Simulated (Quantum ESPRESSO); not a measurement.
**CrB2: two couplings from three orders, and a test**

Aim: get Heisenberg couplings of CrB2 from the energies of collinear orders, with pencil and paper, and test them on an order left out of the fit.

Program: Quantum ESPRESSO 7.5. Level of theory: PBE; plane waves with GBRV 1.5 PBE potentials, no spin-orbit coupling. Results are calculated unless marked as measured.

### 1. Starting point

The structure is hexagonal, space group P6/mmm (No. 191). Conventional cell: a = 2.970 Å, b = 2.970 Å, c = 3.070 Å, α = 90.00°, β = 90.00°, γ = 120.00°. Nearest to Cr lie 12 B at 2.30 Å. Nearest to B lie 3 B at 1.71 Å and 6 Cr at 2.30 Å. Farther neighbours are not listed.

The cell comes from the Crystallography Open Database.

### 2. The parallel order

All energies count from this run.

pw.in

```
&CONTROL
  calculation = 'scf'
  prefix = 'pwscf'
  outdir = './tmp'
  pseudo_dir = './pseudo'
  disk_io = 'nowf'
/
&SYSTEM
  ibrav = 0
  nat = 3
  ntyp = 2
  ecutwfc = 40
  ecutrho = 280
  nbnd = 18
  occupations = 'smearing'
  smearing = 'fd'
  degauss = 0.00734986
  nspin = 2
  starting_magnetization(1) = 0.1786
  starting_magnetization(2) = 0
/
&ELECTRONS
  conv_thr = 6d-09
  electron_maxstep = 150
  mixing_beta = 0.3
/
ATOMIC_SPECIES
Cr     51.9961 cr_pbe_v1.5.uspp.F.UPF
B      10.8100 b_pbe_v1.4.uspp.F.UPF
CELL_PARAMETERS angstrom
   2.9700000000    0.0000000000    0.0000000000
  -1.4850000000    2.5720954492    0.0000000000
   0.0000000000    0.0000000000    3.0700000000
ATOMIC_POSITIONS crystal
Cr      0.0000000000    0.0000000000    0.0000000000
B       0.3333333333    0.6666666667    0.5000000000
B       0.6666666667    0.3333333333    0.5000000000
K_POINTS automatic
10 10 10 0 0 0
```

Launch:

```sh
> OMP_NUM_THREADS=1 mpirun -n 2 pw.x -nk 2 -in pw.in > pw.out
```

The log of the run:

```text
Program PWSCF v.7.5 starts
     [... lines left out ...]
     number of atoms/cell      =            3
     [... lines left out ...]
     number of electrons       =        20.00
     number of Kohn-Sham states=           18
     kinetic-energy cutoff     =      40.0000  Ry
     charge density cutoff     =     280.0000  Ry
     scf convergence threshold =      6.0E-09
     [... lines left out ...]
     24 Sym. Ops., with inversion, found
     [... lines left out ...]
     number of k points=    84  Fermi-Dirac smearing, width (Ry)=  0.0073
     [... lines left out ...]
     iteration # 14     ecut=    40.00 Ry     beta= 0.30
     [... lines left out ...]
     Magnetic moment per site  (integrated on atomic sphere of radius R)
     atom   1 (R=0.320)  charge= 11.8108  magn=  1.2236
     atom   2 (R=0.238)  charge=  1.3351  magn= -0.0145
     atom   3 (R=0.238)  charge=  1.3351  magn= -0.0145
     [... lines left out ...]
     the Fermi energy is    16.4723 ev
!    total energy              =    -188.35773890 Ry
     estimated scf accuracy    <          2.5E-09 Ry
     smearing contrib. (-TS)   =      -0.00497061 Ry
     [... lines left out ...]
     total magnetization       =     1.29 Bohr mag/cell
     absolute magnetization    =     1.39 Bohr mag/cell
     convergence has been achieved in  14 iterations
   JOB DONE.
```

The job ended after 16 s (2 MPI ranks of Arm Neoverse V2, shared host; peak memory 0.17 GiB).

Spin moment in the atom's sphere by atom:

| atom | spin moment in the atom's sphere (μB) |
| --- | --- |
| Cr1 | 1.22 |
| B2 | -0.01 |
| B3 | -0.01 |

Numbers from this step:

* smearing term TS: 0.06763 eV
* magnetization: 1.286 μB
* absolute magnetization: 1.388 μB
* final state: ferromagnetic

### 3. The orders used for the fit

The other orders were run with the same settings, on meshes that hold the same points. Free energies are divided by the number of Cr atoms; q is in fractions of the reciprocal vectors of the first run's cell.

| order | atoms | mesh | free energy (eV) | eV per Cr | largest moment (μB) |
| --- | --- | --- | --- | --- | --- |
| F + | 3 | 10×10×10 | -2562.7376 | -2562.7376 | 1.22 |
| AF q=(0,1/2,0) +- | 6 | 10×5×10 | -5125.5469 | -2562.7734 | 1.28 |
| AF q=(0,0,1/2) +- | 6 | 10×10×5 | -5125.4455 | -2562.7227 | 1.37 |

### 4. Counting neighbours

With E = −Σ J e_i·e_j over ordered pairs of unit vectors, turning a neighbour from parallel to opposed costs 2J a Cr atom. So an order lies 2 Σ n J over the parallel one, n being the opposed neighbours in each shell.

| shell | distance (Å) | neighbours | opposed in AF q=(0,1/2,0) +- | opposed in AF q=(0,0,1/2) +- | opposed in AF q=(0,1/2,1/2) +- |
| --- | --- | --- | --- | --- | --- |
| J1 | 2.97 | 6 | 4 | 0 | 4 |
| J2 | 3.07 | 2 | 0 | 2 | 2 |
| J3 | 4.27 | 12 | 8 | 12 | 4 |

Only J1 and J2 are kept.

### 5. Solving

```
2 × 4 × J1 = -35.8 meV    (AF q=(0,1/2,0) +-)
2 × 2 × J2 = +14.8 meV    (AF q=(0,0,1/2) +-)
J1 = -4.47 meV
J2 = +3.70 meV
```

### 6. The test

The couplings now give the orders that were left out:

```
2 × 4 × (-4.47) + 2 × 2 × (+3.70) = -21.0 meV    (AF q=(0,1/2,1/2) +-)
```

The runs themselves:

| order | atoms | mesh | free energy (eV) | eV per Cr | largest moment (μB) | over the parallel order (meV) | foretold (meV) |
| --- | --- | --- | --- | --- | --- | --- | --- |
| AF q=(0,1/2,1/2) +- | 6 | 10×5×10 | -5125.4579 | -2562.7289 | 1.33 | +8.7 | -21.0 |

### 7. Results

```
J1 (Cr–Cr at 2.97 Å)                : -4.47 meV
J2 (Cr–Cr at 3.07 Å)                : 3.7 meV
largest miss on the orders left out : 30 meV
```

**Reading.** The model misses the order left out by 30 meV, 83 % of the largest energy difference, so it fails: these couplings alone don't describe the crystal. The largest moment changes by 11 % between the orders. Shells that were dropped are folded into the couplings or show in the miss. The smearing terms TS of the orders run from 52 to 83 meV a seeded atom, so the differences would change at a smaller width: an order with a larger TS is lowered more by the smearing. Energies are free energies at an electronic temperature of 1160 K, which lowers moments and differences where the moments are itinerant.

[Logs and program files are shortened in this print: banners, set-up blocks, solver, clock and traceback lines can be left out without a mark of their own.]

[Logs are printed without paths, hosts, clocks, repeated set-up lines and the standing remarks that a program may print on its own settings, such as how far it seeks lower states.]

[Hosts, paths, dates, database ids (printed as entryN), source tags and the programs' standing remarks are cut or masked in the printed files.]

[Where a cell is said to come from a database of computed structures, the database is the Materials Project.]
